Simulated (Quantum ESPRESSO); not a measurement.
# ZnO (zincite): band edges, effective masses and transport, part 3 of 6

Aim: where do the bands of ZnO (zincite) have their extrema, how heavy are electrons and holes, and what Seebeck coefficient follows?

Quantum ESPRESSO 7.5; DFT PBEsol, scalar-relativistic, plane waves, GBRV ultrasoft pseudopotentials.

So far, gap on the ground-state mesh (eV): step 2 (a first look on a coarse mesh) 0.718; step 3 (relaxing the structure) 0.722. The relaxed cell has a = 3.231, c = 5.216 Å (conventional setting).

## (4) Ground state

The self-consistent density of the unstrained cell, on which its band runs build.

scf.in reads:

```
 &control
    calculation='scf',
    prefix='x',
    outdir='./tmp',
    pseudo_dir='./pseudo',
    tprnfor=.true.,
    tstress=.true.,
 /
 &system
    ibrav=0,
    nat=4,
    ntyp=2,
    ecutwfc=45.0,
    ecutrho=270.0,
    occupations='fixed',
    nbnd=28,
 /
 &electrons
    conv_thr=1.0d-12,
    mixing_beta=0.7,
    electron_maxstep=100,
 /
ATOMIC_SPECIES
 Zn     65.3800  Zn.upf
 O      15.9990  O.upf
CELL_PARAMETERS angstrom
     3.230825078    0.000000000    0.000000000
    -1.615412539    2.797976593    0.000000000
     0.000000000    0.000000000    5.215962323
ATOMIC_POSITIONS crystal
 Zn     0.333333333   0.666666667   0.500050309
 Zn     0.666666667   0.333333333   0.000050309
 O      0.666666667   0.333333333   0.378959691
 O      0.333333333   0.666666667   0.878959691
K_POINTS automatic
 9 9 6 0 0 0
```

The run is started by

```bash
$ OMP_NUM_THREADS=1 mpirun -n 4 pw.x -nk 4 -in scf.in > scf.out
```

What it wrote:

```text
[banner, memory and clock lines left out]
Program PWSCF v.7.5

     Message from routine setup:
     using ibrav=0 with symmetry is DISCOURAGED, use correct ibrav instead

     G-vector sticks info

     bravais-lattice index     =            0
     lattice parameter (alat)  =       6.1054  a.u.
     unit-cell volume          =     318.1915 (a.u.)^3
     number of atoms/cell      =            4
     number of atomic types    =            2
     number of electrons       =        52.00
     number of Kohn-Sham states=           28
     kinetic-energy cutoff     =      45.0000  Ry
     charge density cutoff     =     270.0000  Ry
     scf convergence threshold =      1.0E-12
     mixing beta               =       0.7000
     number of iterations used =            8  plain     mixing
     Exchange-correlation= SLA  PW   PSX  PSC
                           (   1   4  10   8   0   0   0)

     celldm(1)=   6.105375  celldm(2)=   0.000000  celldm(3)=   0.000000
     celldm(4)=   0.000000  celldm(5)=   0.000000  celldm(6)=   0.000000

     crystal axes: (cart. coord. in units of alat)
               a(1) = (   1.000000   0.000000   0.000000 )
               a(2) = (  -0.500000   0.866025   0.000000 )
               a(3) = (   0.000000   0.000000   1.614437 )

     reciprocal axes: (cart. coord. in units 2 pi/alat)
               b(1) = (  1.000000  0.577350 -0.000000 )
               b(2) = (  0.000000  1.154701  0.000000 )
               b(3) = (  0.000000 -0.000000  0.619411 )

     PseudoPot. # 1 for Zn read from file:
     ./pseudo/Zn.upf
     Pseudo is Ultrasoft, Zval = 20.0
     Using radial grid of  943 points,  6 beta functions with:
                l(1) =   0
                l(2) =   0
                l(3) =   1
                l(4) =   1
                l(5) =   2
                l(6) =   2
     Q(r) pseudized with  8 coefficients,  rinner =    1.100   1.100   1.100
                                                       1.100   1.100

     PseudoPot. # 2 for O  read from file:
     ./pseudo/O.upf
     Pseudo is Ultrasoft + core correction, Zval =  6.0
     Using radial grid of  737 points,  5 beta functions with:
                l(1) =   0
                l(2) =   0
                l(3) =   1
                l(4) =   1
                l(5) =   2
     Q(r) pseudized with  8 coefficients,  rinner =    0.900   0.900   0.900
                                                       0.900   0.900

     atomic species   valence    mass     pseudopotential
     Zn               20.00    65.38000     Zn( 1.00)
     O                 6.00    15.99900     O ( 1.00)

     12 Sym. Ops. (no inversion) found ( 6 have fractional translation)

   Cartesian axes

     site n.     atom                  positions (alat units)
         1        Zn     tau(   1) = (  -0.0000000   0.5773503   0.8072995  )
         2        Zn     tau(   2) = (   0.5000000   0.2886751   0.0000812  )
         3        O      tau(   3) = (   0.5000000   0.2886751   0.6118064  )
         4        O      tau(   4) = (  -0.0000000   0.5773503   1.4190247  )

     number of k points=    48
                       cart. coord. in units 2pi/alat
        k(    1) = (   0.0000000   0.0000000   0.0000000), wk =   0.0041152
        k(    2) = (   0.0000000   0.0000000   0.1032352), wk =   0.0082305
        k(    3) = (   0.0000000   0.0000000   0.2064704), wk =   0.0082305
        k(    4) = (   0.0000000   0.0000000  -0.3097056), wk =   0.0041152
        k(    5) = (   0.0000000   0.1283001   0.0000000), wk =   0.0246914
        k(    6) = (   0.0000000   0.1283001   0.1032352), wk =   0.0493827
        k(    7) = (   0.0000000   0.1283001   0.2064704), wk =   0.0493827
        k(    8) = (   0.0000000   0.1283001  -0.3097056), wk =   0.0246914
        k(    9) = (   0.0000000   0.2566001   0.0000000), wk =   0.0246914
        k(   10) = (   0.0000000   0.2566001   0.1032352), wk =   0.0493827
        k(   11) = (   0.0000000   0.2566001   0.2064704), wk =   0.0493827
        k(   12) = (   0.0000000   0.2566001  -0.3097056), wk =   0.0246914
        k(   13) = (   0.0000000   0.3849002   0.0000000), wk =   0.0246914
        k(   14) = (   0.0000000   0.3849002   0.1032352), wk =   0.0493827
        k(   15) = (   0.0000000   0.3849002   0.2064704), wk =   0.0493827
        k(   16) = (   0.0000000   0.3849002  -0.3097056), wk =   0.0246914
[...]
k(   41) = (   0.2222222   0.5132002   0.0000000), wk =   0.0493827
        k(   42) = (   0.2222222   0.5132002   0.1032352), wk =   0.0987654
        k(   43) = (   0.2222222   0.5132002   0.2064704), wk =   0.0987654
        k(   44) = (   0.2222222   0.5132002  -0.3097056), wk =   0.0493827
        k(   45) = (   0.3333333   0.5773503   0.0000000), wk =   0.0082305
        k(   46) = (   0.3333333   0.5773503   0.1032352), wk =   0.0164609
        k(   47) = (   0.3333333   0.5773503   0.2064704), wk =   0.0164609
        k(   48) = (   0.3333333   0.5773503  -0.3097056), wk =   0.0082305

     Dense  grid:    23787 G-vectors     FFT dimensions: (  32,  32,  54)

     Smooth grid:    12961 G-vectors     FFT dimensions: (  27,  27,  48)

     Check: negative core charge=   -0.000003

     Initial potential from superposition of free atoms

     starting charge      51.9997, renormalised to      52.0000
     Starting wfcs are   34 randomized atomic wfcs

     per-process dynamical memory:    30.7 Mb

     Self-consistent Calculation

     iteration #  1     ecut=    45.00 Ry     beta= 0.70
     Davidson diagonalization with overlap
     ethr =  1.00E-02,  avg # of iterations =  2.0

     total energy              =    -986.66138614 Ry
     estimated scf accuracy    <       0.80695868 Ry

     iteration #  2     ecut=    45.00 Ry     beta= 0.70
     Davidson diagonalization with overlap
     ethr =  1.55E-03,  avg # of iterations =  3.6

     total energy              =    -986.81463367 Ry
     estimated scf accuracy    <       1.40189409 Ry

     iteration #  3     ecut=    45.00 Ry     beta= 0.70
     Davidson diagonalization with overlap
     ethr =  1.55E-03,  avg # of iterations =  2.0

     total energy              =    -987.06983041 Ry
     estimated scf accuracy    <       0.00758597 Ry

     iteration #  4     ecut=    45.00 Ry     beta= 0.70
     Davidson diagonalization with overlap
     ethr =  1.46E-05,  avg # of iterations =  4.5

     total energy              =    -987.07282427 Ry
     estimated scf accuracy    <       0.00361009 Ry

     iteration #  5     ecut=    45.00 Ry     beta= 0.70
     Davidson diagonalization with overlap
     ethr =  6.94E-06,  avg # of iterations =  2.1

[...]
4.3257   4.3257   4.4354   4.4354   5.7351   7.3563   8.2145   8.2145
     8.6213   8.6213  11.2058  13.1201

          k = 0.0000 0.0000-0.3097 (  1642 PWs)   bands (ev):

  -114.2925-114.2925 -68.6511 -68.6511 -68.6476 -68.6476 -68.6476 -68.6476
    -8.8849  -8.8849   2.8007   2.8007   3.1104   3.1104   3.1104   3.1104
     4.3860   4.3860   4.3860   4.3860   6.5413   6.5413   8.4190   8.4190
     8.4190   8.4190  12.2222  12.2222

          k = 0.0000 0.1283 0.0000 (  1647 PWs)   bands (ev):

  -114.2926-114.2924 -68.6527 -68.6500 -68.6481 -68.6480 -68.6475 -68.6474
    -9.1840  -8.4585   2.9534   3.0772   3.1210   3.1356   3.2357   3.2903
     4.2253   4.2515   4.4782   4.5217   4.7347   7.5543   7.8409   8.1103
     8.6432   8.7312  10.4163  14.5185

          k = 0.0000 0.1283 0.1032 (  1643 PWs)   bands (ev):

  -114.2926-114.2924 -68.6526 -68.6501 -68.6480 -68.6478 -68.6476 -68.6474
    -9.1377  -8.5095   2.9168   2.9859   3.0855   3.1154   3.2368   3.2691
     4.2504   4.2712   4.4682   4.4903   5.0708   7.6027   7.8531   7.9021
     8.5728   8.6731  10.7865  14.2339

          k = 0.0000 0.1283 0.2065 (  1628 PWs)   bands (ev):

  -114.2925-114.2924 -68.6520 -68.6505 -68.6479 -68.6477 -68.6476 -68.6474
    -9.0097  -8.6470   2.7982   2.8393   3.1122   3.1150   3.1969   3.2172
     4.3124   4.3219   4.4363   4.4474   5.7674   7.2359   7.8236   8.0680
     8.3612   8.5131  11.6191  13.5223

          k = 0.0000 0.1283-0.3097 (  1622 PWs)   bands (ev):

  -114.2925-114.2925 -68.6511 -68.6511 -68.6477 -68.6477 -68.6476 -68.6476
    -8.8307  -8.8307   2.7620   2.7620   3.1472   3.1472   3.1584   3.1584
     4.3837   4.3837   4.3855   4.3855   6.5359   6.5359   8.0806   8.0806
     8.2920   8.2920  12.5943  12.5943

          k = 0.0000 0.2566 0.0000 (  1635 PWs)   bands (ev):

  -114.2926-114.2924 -68.6524 -68.6501 -68.6486 -68.6482 -68.6481 -68.6474
[...]
8.3846   8.4912  11.6907  15.5936

          k = 0.0000 0.2566 0.1032 (  1633 PWs)   bands (ev):

  -114.2925-114.2924 -68.6523 -68.6502 -68.6486 -68.6482 -68.6481 -68.6475
[...]
8.3257   8.4219  11.8906  15.1708

          k = 0.0000 0.2566 0.2065 (  1624 PWs)   bands (ev):

  -114.2925-114.2924 -68.6518 -68.6506 -68.6485 -68.6482 -68.6479 -68.6476
[...]
8.0417   8.2312  12.4794  14.3096

          k = 0.0000 0.2566-0.3097 (  1616 PWs)   bands (ev):

  -114.2924-114.2924 -68.6512 -68.6512 -68.6483 -68.6483 -68.6477 -68.6477
[...]
7.9667   7.9667  13.3471  13.3471

          k = 0.0000 0.3849 0.0000 (  1619 PWs)   bands (ev):

  -114.2925-114.2923 -68.6520 -68.6502 -68.6493 -68.6489 -68.6483 -68.6476
[...]
7.9698   8.1978  13.0354  16.3013

          k = 0.0000 0.3849 0.1032 (  1630 PWs)   bands (ev):

  -114.2925-114.2924 -68.6519 -68.6505 -68.6493 -68.6489 -68.6482 -68.6477
[...]
7.9884   8.1169  13.0973  15.7164

          k = 0.0000 0.3849 0.2065 (  1623 PWs)   bands (ev):

  -114.2924-114.2924 -68.6517 -68.6509 -68.6490 -68.6488 -68.6481 -68.6478
[...]
7.8548   7.8941  13.3903  14.8633

          k = 0.0000 0.3849-0.3097 (  1624 PWs)   bands (ev):

  -114.2924-114.2924 -68.6514 -68.6514 -68.6489 -68.6489 -68.6479 -68.6479
[...]
7.5828   7.5828  14.0187  14.0187

          k = 0.0000 0.5132 0.0000 (  1604 PWs)   bands (ev):

[...]
k = 0.0000 0.5132 0.1032 (  1610 PWs)   bands (ev):

[...]
k = 0.0000 0.5132 0.2065 (  1618 PWs)   bands (ev):

[...]
k = 0.0000 0.5132-0.3097 (  1622 PWs)   bands (ev):

[...]
k = 0.1111 0.1925 0.0000 (  1641 PWs)   bands (ev):

[...]
k = 0.1111 0.1925-0.3097 (  1628 PWs)   bands (ev):

[...]
k = 0.1111 0.3208-0.3097 (  1634 PWs)   bands (ev):

[...]
k = 0.1111 0.4491-0.3097 (  1618 PWs)   bands (ev):

[...]
k = 0.1111 0.5774-0.3097 (  1608 PWs)   bands (ev):

[...]
k = 0.2222 0.3849 0.1032 (  1617 PWs)   bands (ev):

[...]
k = 0.2222 0.3849 0.2065 (  1615 PWs)   bands (ev):

[...]
k = 0.2222 0.3849-0.3097 (  1610 PWs)   bands (ev):

[...]
k = 0.2222 0.5132 0.0000 (  1622 PWs)   bands (ev):

  -114.2924-114.2923 -68.6514 -68.6507 -68.6495 -68.6492 -68.6489 -68.6483
[...]
7.2295   7.4333  15.3064  16.3297

          k = 0.2222 0.5132 0.1032 (  1614 PWs)   bands (ev):

  -114.2924-114.2923 -68.6514 -68.6508 -68.6494 -68.6491 -68.6488 -68.6483
[...]
7.1910   7.4756  15.2675  16.2362

          k = 0.2222 0.5132 0.2065 (  1620 PWs)   bands (ev):

  -114.2924-114.2923 -68.6515 -68.6512 -68.6492 -68.6491 -68.6487 -68.6484
[...]
7.1357   7.6126  15.2838  15.9437

          k = 0.2222 0.5132-0.3097 (  1616 PWs)   bands (ev):

  -114.2924-114.2924 -68.6513 -68.6513 -68.6491 -68.6491 -68.6485 -68.6485
[...]
7.5138   7.5138  15.5366  15.5366

          k = 0.3333 0.5774 0.0000 (  1632 PWs)   bands (ev):

  -114.2924-114.2924 -68.6511 -68.6511 -68.6494 -68.6492 -68.6492 -68.6485
    -8.3509  -8.3509   2.9818   3.3885   3.3885   3.7213   4.0281   4.0281
     4.1705   4.3153   4.3318   4.3318   5.0121   5.2590   5.2590   6.8541
     6.8541   7.0463  16.5246  16.5247

          k = 0.3333 0.5774 0.1032 (  1614 PWs)   bands (ev):

  -114.2924-114.2924 -68.6511 -68.6511 -68.6493 -68.6491 -68.6491 -68.6485
    -8.3481  -8.3481   3.0095   3.2826   3.2826   3.6169   3.9157   3.9157
     4.1900   4.3077   4.5021   4.5021   5.1791   5.2124   5.2124   6.9107
     7.0293   7.0293  16.5548  16.5551

          k = 0.3333 0.5774 0.2065 (  1611 PWs)   bands (ev):

  -114.2923-114.2923 -68.6513 -68.6513 -68.6491 -68.6489 -68.6489 -68.6487
    -8.3425  -8.3425   3.0831   3.0831   3.0927   3.4171   3.8355   3.8355
     4.2226   4.2865   4.7065   4.7065   5.1192   5.1192   5.5785   6.5507
     7.3672   7.3672  16.6561  16.6575

          k = 0.3333 0.5774-0.3097 (  1596 PWs)   bands (ev):

  -114.2923-114.2923 -68.6513 -68.6513 -68.6488 -68.6488 -68.6488 -68.6488
    -8.3396  -8.3396   2.9921   2.9921   3.2312   3.2312   3.8147   3.8147
     4.2562   4.2562   4.8007   4.8007   5.0605   5.0605   6.0708   6.0708
     7.5329   7.5329  16.7650  16.7651

     highest occupied, lowest unoccupied level (ev):     8.8212    9.5428

!    total energy              =    -987.07323790 Ry
     estimated scf accuracy    <          9.9E-13 Ry

     The total energy is the sum of the following terms:
     one-electron contribution =    -802.83023314 Ry
     hartree contribution      =     422.89581054 Ry
     xc contribution           =     -98.08291848 Ry
     ewald contribution        =    -509.05589682 Ry

     convergence has been achieved in  13 iterations

     Forces acting on atoms (cartesian axes, Ry/au):

     atom    1 type  1   force =     0.00000000    0.00000000   -0.00000050
     atom    2 type  1   force =     0.00000000    0.00000000   -0.00000050
     atom    3 type  2   force =     0.00000000    0.00000000    0.00000050
     atom    4 type  2   force =     0.00000000   -0.00000000    0.00000050

     Total force =     0.000001     Total SCF correction =     0.000000
     SCF correction compared to forces is large: reduce conv_thr to get better values

     Computing stress (Cartesian axis) and pressure

          total   stress  (Ry/bohr**3)                   (kbar)     P=        0.30
   0.00000258   0.00000000   0.00000000            0.38        0.00        0.00
   0.00000000   0.00000258   0.00000000            0.00        0.38        0.00
   0.00000000   0.00000000   0.00000100            0.00        0.00        0.15

     XML data file, charge density, pseudopotentials, collected wavefunctions
```

Wall time 13 s (4 MPI ranks of Arm Neoverse V2, shared host); peak memory 0.08 GiB.

This step gave:

* pressure: 0.03033 GPa

At this level the gap is 0.72 eV on the k-mesh of the self-consistent run, which can miss the band edges.

[end of part 3 of 6]

[Launcher and loader lines and one remark on files are left out of these logs.]

[Logs are printed without paths, hosts, clocks, repeated set-up lines and the standing remarks that a program may print on its own settings, such as how far it seeks lower states.]

[Hosts, paths, dates, database ids (printed as entryN), source tags and the programs' standing remarks are cut or masked in the printed files.]
